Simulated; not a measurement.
**V_O in SnO2 (P4_2/mnm), charge 0**

Wanted: the geometry of V_O at charge 0 in SnO2 (P4_2/mnm), and the states that it brings. We take a cell of 96 host atoms with 1 O taken out.

Main program and level: unnamed code; plane-wave PAW DFT, PBEsol; relaxation of all atoms of a supercell; PAW set soft_1.

## 1. Starting point

The cell holds 95 atoms: 32 Sn and 63 O. Cell: a = 11.498 Å, b = 11.498 Å, c = 13.485 Å, α = 54.1°, β = 54.1°, γ = 71.8°. It derives from SnO2 (space group P4_2/mnm). Nearest the centre at fractional (0.500, 0.500, 0.347): Sn86 at 2.07 Å, Sn2 at 2.07 Å, Sn73 at 2.07 Å, O81 at 2.61 Å, O77 at 2.92 Å, O20 at 2.92 Å, O18 at 2.92 Å, O79 at 2.92 Å.

The host's dielectric constants go in as inputs: (4.60, 4.60, 4.91) for the electrons alone, (13.48, 13.48, 10.42) with the ions, computed on the host (DFPT, PBEsol).

The cell's shortest repeat is 11.5 Å.

## 2. Relaxing the atoms, PBEsol

Each atom starts 0.04 Å or so off its site in a random direction: a symmetric start keeps its symmetry, and would miss off-centre moves and Jahn–Teller distortions. Forces are taken at one point at (¼, ¼, ¼).

q0.relax/input.yaml

```yaml
crystal:
  lattice:
    - [0.0, 4.76781196, 3.21190258]
    - [4.76781196, 0.0, 3.21190258]
    - [4.76781196, 4.76781196, 0.0]
  atoms:
    - { symbol: Sn, position: [0.25, 0.25, 0.25] }
    - { symbol: Sn, position: [0.75, 0.75, 0.75] }
    - { symbol: Sn, position: [0.0, 0.0, 0.0] }
    - { symbol: Sn, position: [0.5, 0.5, 0.5] }
    - { symbol: O, position: [0.056272, 0.443728, 0.75] }
    - { symbol: O, position: [0.556272, 0.943728, 0.25] }
    - { symbol: O, position: [0.443728, 0.056272, 0.75] }
    - { symbol: O, position: [0.943728, 0.556272, 0.25] }
    - { symbol: O, position: [0.0, 0.0, 0.306272] }
    - { symbol: O, position: [0.5, 0.5, 0.806272] }
    - { symbol: O, position: [0.0, 0.0, 0.693728] }
    - { symbol: O, position: [0.5, 0.5, 0.193728] }
  supercell: [2, 2, 2]
  defects: [{ vacancy: 82 }]
basis:
  ecutwfc: 420
  xc_grid: 2
hamiltonian:
  xc: pbesol
  pseudopotentials: { kind: paw, paw: { folder: soft_1 }, xc_functional: pbe }
kpoints:
  mp_grid: { grid: [1, 1, 1], shift: [0.25, 0.25, 0.25] }
scf:
  occupations: { method: fixed }
  max_iter: 100
output:
  forces: true
  charged_corrections:
    epsilon: [4.6, 4.6, 4.91]
    static_epsilon: [13.48, 13.48, 10.42]
    defect_position: [0.5, 0.5, 0.346864]
relax:
  f_tol: 0.015
  max_steps: 60
  random_displacement: { amplitude: 0.04, seed: 9610 }
checkpoint:
  write: "../q0.relax.run"
  compress: false
  write_wavefunctions: true
  write_every: 100000
```

Command:

```sh
> dft run input.yaml --threads 32 --pin off --max-ram 84787MiB --backend cuda --events-out ev --progress --plain --runs-dir out --max-vram 78GiB
```

Numbers of over 12 decimals in the logs are rounded to 6 here.

The program printed:

```text
[... repeated set-up lines and file paths are left out, and long positions are rounded to six places ...]
Engine: dft, aarch64-unknown-linux-gnu
Pseudopotentials: kind: paw
Pseudopotential: Sn, paw, valence charge 14, recommended cutoff 420 eV (normal), soft_1/Sn.paw
Pseudopotential: O, paw, valence charge 6, recommended cutoff 420 eV (normal), soft_1/O.paw
Functional definition: PBEsol
  exchange = pbesol_x
  correlation = pbesol_c
[...]
Crystal: 95 atoms, lattice volume = 1168.209 Å³
Basis set: ecut = 420 eV, 22821 PW (Γ), exchange–correlation on 160×160×192 points (8 copies of the dense FFT grid, shifted against one another)
Bands: 508, of which v1, the nominal top of the filled ones, is band 413 counted from 1 (412 counted from 0)
Symmetry: 1 space group operations
k-points: 1
Non-local potential: Sn, projectors of the file, l = 0: 2, l = 1: 2, l = 2: 2, l = 3: 1
Non-local potential: O, projectors of the file, l = 0: 2, l = 1: 2, l = 2: 1
PAW form: soft (Blöchl's): semilocal exchange-correlation on the pseudo side does not see the compensation charge
PAW frozen core: Sn, regenerated for the run's functional, and the local potential with it (the file was generated under x = pbe(κ = 0.804, μ = 0.219515), c = pbe(β = 0.066725))
PAW frozen core: O, regenerated for the run's functional, and the local potential with it (the file was generated under x = pbe(κ = 0.804, μ = 0.219515), c = pbe(β = 0.066725))
PAW one-centre angular grid: Sn, 590 points (default); XC on 64 Gauss nodes
PAW one-centre angular grid: O, 110 points (default); XC on 64 Gauss nodes
Initial density: superposition of atomic densities (chi_scale 0.1, normalization cell, long waves kept (reshape's long-wave potential 0.25 eV rms))
Initial wavefunctions: pseudopotential atomic-orbital guess
[...]
Functional: x = pbesol(κ = 0.804, μ = 0.123457), c = pbesol(β = 0.046)
SCF iter   1: F=—  HF=-225736.990728 eV  |Δ(HF+E_count)|=         —  Δρ=6.80e-2  dr2=4.02e1  Hψ=1636
preconditioner: auto → Resta (q_TF=auto, 2.575 Å⁻¹)  ε∞=3.5  [insulator: Δε(μ)=1.471 eV  Ē_g=19.770 eV  n_scr=352 (ndim 8)  ℏωp=31.2 eV  f_vac=0.000  ε∞_Penn≈3.5]
SCF iter   2: F=—  HF=-225729.187969 eV  |Δ(HF+E_count)|=    7.80e0  Δρ=3.45e-2  dr2=7.27e0  Hψ=969
[...]
SCF iter   9: F=-225728.111707 eV  HF=-225728.111706 eV  |Δ(HF+E_count)|=   4.66e-6  Δρ=1.07e-5  dr2=1.39e-6  Hψ=1692
SCF 1 converged in 9 iterations: F = -225728.111707 eV  dr2 = 1.39e-6
  greatest PAW one-centre occupation: 0.997 electrons in one spin orbital (limit 2), on the Sn atom at site 37 (counted from 0), in its partial waves of l = 2
relax step   1: F+E_penalty+E_count = -225728.11170692 eV  Δ(F+E_penalty+E_count) = +0.000e0 eV  max|allowed force component| = 1.536e0 eV/Å  Δτ_max = 0.0000 Å  (9 SCF iters, dr2 threshold 5.63e-6 eV, accepted)
[... the SCF cycles and remarks between the steps are left out from here to the last step ...]
relax step   2: F+E_penalty+E_count = -225729.33255140 eV  Δ(F+E_penalty+E_count) = -1.221e0 eV  max|allowed force component| = 6.735e-1 eV/Å  Δτ_max = 0.0724 Å  (6 SCF iters, dr2 threshold 1.00e-4 eV, accepted)
relax step   3: F+E_penalty+E_count = -225729.64758516 eV  Δ(F+E_penalty+E_count) = -3.150e-1 eV  max|allowed force component| = 1.537e-1 eV/Å  Δτ_max = 0.0596 Å  (7 SCF iters, dr2 threshold 2.83e-5 eV, accepted)
relax step   4: F+E_penalty+E_count = -225729.66141117 eV  Δ(F+E_penalty+E_count) = -1.383e-2 eV  max|allowed force component| = 6.808e-2 eV/Å  Δτ_max = 0.0549 Å  (8 SCF iters, dr2 threshold 1.48e-6 eV, accepted)
relax step   5: F+E_penalty+E_count = -225729.66423921 eV  Δ(F+E_penalty+E_count) = -2.828e-3 eV  max|allowed force component| = 9.426e-3 eV/Å  Δτ_max = 0.0091 Å  (6 SCF iters, dr2 threshold 2.90e-7 eV, accepted)
[...]
iter 1 solved again at ethr=3.08e-11 eV; its pass at ethr=3.10e-3 eV (dr2=2.55e-7 eV) is discarded
SCF iter   1: F=—  HF=-225729.664222 eV  |Δ(HF+E_count)|=         —  Δρ=4.89e-6  dr2=2.54e-7  Hψ=1638
SCF iter   2: F=-225729.664239 eV  HF=-225729.664239 eV  |Δ(HF+E_count)|=   1.76e-5  Δρ=2.50e-6  dr2=7.34e-8  Hψ=1734
SCF 6 converged in 2 iterations: F = -225729.664239 eV  dr2 = 7.34e-8
relax step   6: F+E_penalty+E_count = -225729.66423929 eV  Δ(F+E_penalty+E_count) = -7.838e-8 eV  max|allowed force component| = 9.439e-3 eV/Å  Δτ_max = 0.0000 Å  (2 SCF iters, accepted)
[...]
NSCF: frozen V_eff on 1 k-points
the band table was solved once a step of the walk had ended and its energy, with any forces and stress, was formed, with the checks that follow a solve (2661 applications of the Hamiltonian). They found nothing against the state; [...]
SCF converged after 2 iterations
Free energy (F): -225729.664239 eV
Harris-Foulkes:  -225729.664239 eV  (|F-HF|=1.60e-8)
Internal energy: -225729.664239 eV  (E = F + TS)
E sigma→0 (E₀):  -225729.664239 eV
Fermi energy:    10.050958 eV
--- Per-component energies (eV) ---
  E_band       = -2186.116591
  E_kinetic    = 16079.698446
  E_local      = -51521.082213  (includes V_loc(G=0)·N_el)
  E_nonlocal   = 8043.177046
  E_hartree    = 23376.116097
  E_xc         = -8417.349933
  E_vxc        = -8266.299817  (∫ρ·V_xc dr)
  E_paw        = -147504.231894  (= ΣΔE_a)
  E_vpaw       = -13273.905489  (= ΣTr[D̂ρ^β])
  E_aug_tail   = 0.061472  (compensation charges beyond the density's cutoff)
  E_ewald      = -65797.391265
  E_core_change = 11.338004  (= ΣΔE_core)
  E_smearing   = -0.000000  (= −TS)
  E_closure    = 0.000000  (closes the sum)
  Σ components = -225729.664239   (vs F -225729.664239, Δ=0.00e0)
--- Forces (eV/Å), atoms counted from 1 ---
  atom   1  Sn    -0.00048554    -0.00050769     0.00101281
  atom   2  Sn    -0.00446781    -0.00444432     0.00080398
  [... 4 atoms left out ...]
  [... 89 more lines of this table ...]
  max |Σ_I F_I| component: 7.37e-5 eV/Å
--- Band table (eV) ---
  k-point 0: bands = ["-11.9366", "-11.8933", "-11.8787", "-11.8385", "-11.8207", "-11.7598", "-11.7557", "-11.7366", "-11.7164", [... rest cut ...]
--- Relaxed structure (6 steps of the walk, 6 accepted, 0 SCFs on fresh bases) ---
  F+E_penalty+E_count = -225729.66423929 eV   max|allowed force component| = 9.439e-3 eV/Å
  atoms:
    - { symbol: Sn, position: [0.124974, 0.125063, 0.123406] }
    - { symbol: Sn, position: [0.369505, 0.369594, 0.375954] }
    [... 4 atoms left out ...]
  [... 89 more lines of this table ...]
```

It took 5.6 s on 1 × NVIDIA GB200 with 32 threads of Arm Neoverse V2, shared host; peak memory 1.7 GiB; 18 s of CPU time.

The steps of the relaxation:

```
step  energy less that of the first step (eV)  largest force component (eV/Å)
   1                                   0.0000                          1.5357
   2                                  -1.2208                          0.6735
   3                                  -1.5359                          0.1537
   4                                  -1.5497                          0.0681
   5                                  -1.5525                          0.0094
   6                                  -1.5525                          0.0094
```

The atoms that moved most (Å, from the sites as typed, ahead of the random displacement):

```
atom      dx      dy      dz  length
Sn86   0.090   0.090   0.000   0.127
 O18  -0.073  -0.060   0.028   0.099
 O20  -0.060  -0.073   0.028   0.099
Sn73  -0.046  -0.046   0.072   0.097
 O79  -0.057  -0.070  -0.029   0.095
 O77  -0.070  -0.057  -0.029   0.095
 Sn2  -0.043  -0.042  -0.070   0.092
 O81   0.039   0.040   0.001   0.056
```

The largest force component ends at 0.0094 eV/Å, within the tolerance of 0.015 eV/Å. The energy fell by 1.55 eV, counted from the randomly displaced start.

Neighbours of the ideal centre at the end:

```
atom  distance (Å)
 Sn2         2.163
Sn73         2.167
Sn86         2.192
 O81         2.557
 O20         2.837
 O18         2.838
 O79         2.840
 O77         2.841
 O53         2.883
 O54         2.883
 O31         2.884
 O32         2.884
```

## 3. A series in cutoff

q0.e250/input.yaml

```yaml
crystal:
  checkpoint: "../q0.relax.run"
  host: checkpoint
basis:
  ecutwfc: 250
  xc_grid: 2
hamiltonian:
  xc: pbesol
  pseudopotentials: { kind: paw, paw: { folder: soft_1 }, xc_functional: pbe }
kpoints:
  mp_grid: { grid: [1, 1, 1], shift: [0.25, 0.25, 0.25] }
scf:
  occupations: { method: fixed }
  max_iter: 100
output:
  forces: true
  charged_corrections:
    epsilon: [4.6, 4.6, 4.91]
    static_epsilon: [13.48, 13.48, 10.42]
    defect_position: [0.5, 0.5, 0.346864]
  eigenvalues: true
checkpoint:
  write: "../q0.e250.run"
  compress: false
  write_wavefunctions: false
  write_every: 100000
```

Single points on the same structure, on 1 × NVIDIA GB200 with 32 threads of Arm Neoverse V2, shared host:

```
    setting  threads  energy less the last (eV)  largest force (eV/Å)  SCF cycles   time  peak memory (GiB)
ecutwfc 250       32                    97.7103                 0.122          12  2.1 s                1.3
ecutwfc 300       32                    22.2338                 0.069          11  1.9 s                1.4
ecutwfc 350       32                     3.9910                 0.011          11  1.7 s                1.4
ecutwfc 420       32                     0.2540                 0.009          11  1.8 s                1.5
ecutwfc 500       32                     0.0564                 0.009          12  2.1 s                1.4
ecutwfc 600       32                     0.0233                 0.009          12  2.6 s                1.4
ecutwfc 750       32                     0.0000                 0.009          12  3.5 s                1.7
```

## 4. Outcome

```
charge                                                                 : 0
total moment                                                           : none, the run has no spin polarisation
energy gained in the first finished relaxation of this state as set up : 1.55 eV, from the randomly displaced start
largest displacement from the ideal sites                              : 0.13 Å
atoms nearest to the centre                                            : Sn 2.16, Sn 2.17, Sn 2.19, O 2.56, O 2.84, O 2.84, O 2.84, O 2.84, O 2.88, O 2.88, O 2.88, O 2.88 Å
```

**Reading.** At charge 0 the cell relaxes by 1.55 eV from its start (a figure that depends in part on that start) in its first finished relaxation; after the last one (PBEsol) atoms stand up to 0.13 Å from the ideal sites. The energy fell by 1.553 eV from the randomly displaced start; against the sites as typed, Sn86 ends farthest off, by 0.13 Å. The character of the states at the filling edge was not obtained, because no run with that analysis finished for this charge. What this leaves open: one k-point off the zone centre stands for the whole zone; PBEsol makes the gap too small and tends to spread out bound carriers; spin–orbit coupling, which can matter with heavy atoms, is left out.

[Logs are printed without paths, hosts, clocks, repeated set-up lines and the standing remarks that a program may print on its own settings, such as how far it seeks lower states.]

[Hosts, paths, dates, database ids (printed as entryN), source tags and the programs' standing remarks are cut or masked in the printed files.]

[A defect's name tells the site on which it was built; relaxed atoms can leave that site.]

[For some hosts the program warned that the k-mesh of the response run may be too coarse for force constants and the static dielectric constant; such warnings are not shown here.]
